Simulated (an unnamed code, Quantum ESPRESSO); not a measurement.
# CsBr (Pm-3m): from Born charge to LO-TO splitting

Aim: work out the LO frequency and the static dielectric constant of CsBr (Pm-3m) from one linear-response run, then check them.

Program: Quantum ESPRESSO 8.0 development, patched. Level of theory: DFT LDA, scalar-relativistic, plane waves, PseudoDojo norm-conserving pseudopotentials. Results are calculated unless marked as measured.

The database entry behind the starting cell differs from later determinations by our own check (0.1 to 0.3 % short, probably kX units), so it need not match the best structure at ambient conditions.

### 1. The relaxed structure

The structure is cubic, space group Pm-3m (No. 221). Conventional cell: a = 4.138 Å, b = 4.138 Å, c = 4.138 Å, α = 90.00°, β = 90.00°, γ = 90.00°. Nearest to Cs lie 8 Br at 3.58 Å. Nearest to Br lie 8 Cs at 3.58 Å. Farther neighbours and most contacts between anions are not listed.

As a file:

```
Cs Br
1.0
     4.13762    0.00000    0.00000
     0.00000    4.13762    0.00000
     0.00000    0.00000    4.13762
Cs Br
1 1
Direct
  0.00000 0.00000 0.00000
  0.50000 0.50000 0.50000
```

This is the cell after its relaxation at this level of theory, not the database cell from which that began.

### 2. What the response run gave

A linear-response run on the relaxed cell, with the response to an electric field; only its zone-centre results are used. Cutoff 48 Ry, k mesh 6×6×6.

What it wrote:

```text
[banners, grids, parts of the stress and lines that vanish by symmetry left out]
Program PHONON v.8.0dev
     Dynamical matrices for q-points given in input
     (   1q-points):
[...]
Exchange-correlation= PW
                           (   1   4   0   0   0   0   0)
[...]
kinetic-energy cut-off    =      48.0000  Ry
     charge density cut-off    =     192.0000  Ry
     convergence threshold     =      1.0E-18
[...]
Exchange-correlation= PW
                           (   1   4   0   0   0   0   0)
[...]
q = (   0.0000000   0.0000000   0.0000000 )
     49 Sym.Ops. (with q -> -q+G )
     G cutoff =  297.3317  (  21559 G-vectors)     FFT grid: ( 36, 36, 36)
     number of k points=    20
[...]
Mode symmetry, O_h (m-3m)  point group:
[...]
Dielectric constant
[...]
End of electric fields calculation
          Dielectric constant in cartesian axis
          (       3.387359396       0.000000000       0.000000000 )
          (       0.000000000       3.387359396       0.000000000 )
          (       0.000000000       0.000000000       3.387359396 )
          Effective charges (d Force / dE) in cartesian axis without acoustic sum rule applied (asr)
           atom    1  Cs    Mean Z*:        1.33171
      Ex  (        1.33171        0.00000        0.00000 )
      Ey  (        0.00000        1.33171        0.00000 )
      Ez  (        0.00000        0.00000        1.33171 )
           atom    2  Br    Mean Z*:       -1.33315
      Ex  (       -1.33315        0.00000        0.00000 )
      Ey  (        0.00000       -1.33315        0.00000 )
      Ez  (        0.00000        0.00000       -1.33315 )
          Effective charges Sum: Mean:       -0.00144
[...]
Effective charges (d Force / dE) in cartesian axis with asr applied:
           atom    1  Cs    Mean Z*:        1.33243
[...]
atom    2  Br    Mean Z*:       -1.33243
[...]
Dielectric constant from finite-differences
          (       3.387368456       0.000000000       0.000000000 )
          (       0.000000000       3.387368456       0.000000000 )
          (       0.000000000       0.000000000       3.387368456 )
[...]
(       0.000000000       0.000000000       0.000000000 )
          (       0.000000000       0.000000000       0.000000000 )
          (       0.000000000       0.000000000       0.000000000 )
          (       0.000000000       0.000000000      -0.000000000 )
          (       0.000000000       0.000000000       0.000000000 )
          (       0.000000000       0.000000000       0.000000000 )
          (       0.000000000      -0.000000000       0.000000000 )
          (       0.000000000       0.000000000       0.000000000 )
[...]
(       0.000000000       0.000000000       0.000000000 )
          (       0.000000000       0.000000000       0.000000000 )
          (       0.000000000       0.000000000       0.000000000 )
          (       0.000000000       0.000000000       0.000000000 )
          (       0.000000000       0.000000000       0.000000000 )
[...]
Representation #   1 modes #   1   2   3
[...]
End of self-consistent calculation
     Convergence has been achieved
     Representation #   2 modes #   4   5   6
[...]
End of self-consistent calculation
     Convergence has been achieved
[...]
Dielectric constant in cartesian axis
          (       3.387359396       0.000000000       0.000000000 )
          (       0.000000000       3.387359396       0.000000000 )
          (       0.000000000       0.000000000       3.387359396 )
          Effective charges (d Force / dE) in cartesian axis without acoustic sum rule applied (asr)
           atom    1  Cs    Mean Z*:        1.33171
      Ex  (        1.33171        0.00000        0.00000 )
      Ey  (        0.00000        1.33171        0.00000 )
      Ez  (        0.00000        0.00000        1.33171 )
           atom    2  Br    Mean Z*:       -1.33315
      Ex  (       -1.33315        0.00000        0.00000 )
      Ey  (        0.00000       -1.33315        0.00000 )
      Ez  (        0.00000        0.00000       -1.33315 )
          Effective charges Sum: Mean:       -0.00144
[...]
Effective charges (d Force / dE) in cartesian axis with asr applied:
           atom    1  Cs    Mean Z*:        1.33243
[...]
atom    2  Br    Mean Z*:       -1.33243
[...]
q = (    0.000000000   0.000000000   0.000000000 )
[...]
freq (    1) =       0.012614 [THz] =       0.420766 [cm-1]
     freq (    2) =       0.012614 [THz] =       0.420766 [cm-1]
     freq (    3) =       0.012614 [THz] =       0.420766 [cm-1]
     freq (    4) =       2.449584 [THz] =      81.709340 [cm-1]
     freq (    5) =       2.449584 [THz] =      81.709340 [cm-1]
     freq (    6) =       2.449584 [THz] =      81.709340 [cm-1]
[...]
Mode symmetry, O_h (m-3m)  point group:
     freq (   1-   3) =          0.4  [cm-1]   --> T_1u G_15  G_4- I
     freq (   4-   6) =         81.7  [cm-1]   --> T_1u G_15  G_4- I

   JOB DONE.
```

```
                       quantity    value
             cell volume Ω (Å³)   70.836
                 mass of Cs (u)  132.905
                 mass of Br (u)   79.904
     Born charge of Cs, raw (e)    1.332
     Born charge of Br, raw (e)   -1.333
                             ε∞    3.387
ω(TO) after the sum rule (cm⁻¹)     81.7
```

### 3. The calculation

The charges must sum to zero over the cell; taking off their mean, -0.001 e, leaves Z* = 1.332 e on Cs. In the polar mode Cs moves against Br, so the reduced mass is μ = 132.91 × 79.90 / 212.81 = 49.902 u.

A longitudinal wave builds up a field that adds to the restoring force: ω(LO)² = ω(TO)² + 4π Z*² / (μ Ω ε∞), in Hartree atomic units. With μ = 90966 electron masses and Ω = 478.02 bohr³ the second term is 1.5147e-07 Ha², or 7296 cm⁻² (1 Ha = 219474.6 cm⁻¹).

So ω(LO) = √(6677 + 7296) = 118.2 cm⁻¹, and by the Lyddane-Sachs-Teller relation ε₀ = ε∞ (ω(LO)/ω(TO))² = 7.09.

### 4. Check against the program

The analysis program adds the same non-analytic term to the full matrix, here for q along (1 0 0).

What it wrote:

```text
[banner, memory and clock lines left out]
Program DYNMAT v.8.0dev

     Reading Dynamical Matrix from file g.dyn
     ...Force constants read
     ...epsilon and Z* read
     ...Raman cross sections read

     Polarizability (A^3 units)
     multiply by 0.556859 for Clausius-Mossotti correction (not under assume_isolated = 'mt')
        13.457393    0.000000    0.000000
         0.000000   13.457393    0.000000
         0.000000    0.000000   13.457393

     IR activities are in (D/A)^2/amu units

# mode   [cm-1]    [THz]      IR
    1     -0.00   -0.0000    0.0000
    2      0.00    0.0000    0.0000
    3      0.00    0.0000    0.0000
    4     81.71    2.4495    0.8208
    5     81.71    2.4495    0.8208
    6    118.20    3.5436    0.8208
```

ε₀ comes from the program's run without a direction of q.

```
    quantity  by hand  program
ω(LO) (cm⁻¹)    118.2    118.2
          ε₀     7.09     7.09
```

### 5. Outcome

```json
{
  "TO mode": "81.71 cm⁻¹",
  "LO mode": "118.2 cm⁻¹",
  "static dielectric constant": "7.089"
}
```

What this shows: The LO mode of CsBr (Pm-3m) lies at 118 cm⁻¹, 36 cm⁻¹ above the TO mode; the formula meets the program within 0.1 cm⁻¹, as it must for a cubic crystal with one polar mode. ω(LO)² − ω(TO)² goes with Z*²/ε∞: an error of 5 % in ε∞ would move the LO mode by 1.5 cm⁻¹, and semilocal functionals tend to overestimate ε∞. These are harmonic values at zero temperature, at the volume of this functional, for the structure held cubic; stability elsewhere in the zone is no part of this calculation.

Wall times in the study that this comes from, which may hold more runs than are used here (LDA, CsBr, 2 atoms, k-mesh 6×6×6, cutoff 48 Ry), on shared hosts:

| program | run | hardware | runs | wall time |
| --- | --- | --- | --- | --- |
| Quantum ESPRESSO's pw.x | SCF | 2 MPI ranks of Intel Xeon Platinum 8488C (Sapphire Rapids) | 1 | 6 s |
| Quantum ESPRESSO's ph.x | phonons by linear response | 2 MPI ranks of Intel Xeon Platinum 8488C (Sapphire Rapids) | 1 | 2.8 min |
| Quantum ESPRESSO's dynmat.x | zone-centre modes, IR and Raman | 1 thread of Intel Xeon Platinum 8488C (Sapphire Rapids) | 2 | 0.73 to 0.74 s each |

Each time is that of one step. Some steps read the files of earlier runs, which need not all be listed here.

[Host names and launcher messages were left out of these logs when they were recorded.]

[Logs are printed without paths, hosts, clocks, repeated set-up lines and the standing remarks that a program may print on its own settings, such as how far it seeks lower states.]

[Hosts, paths, dates, database ids (printed as entryN), source tags and the programs' standing remarks are cut or masked in the printed files.]
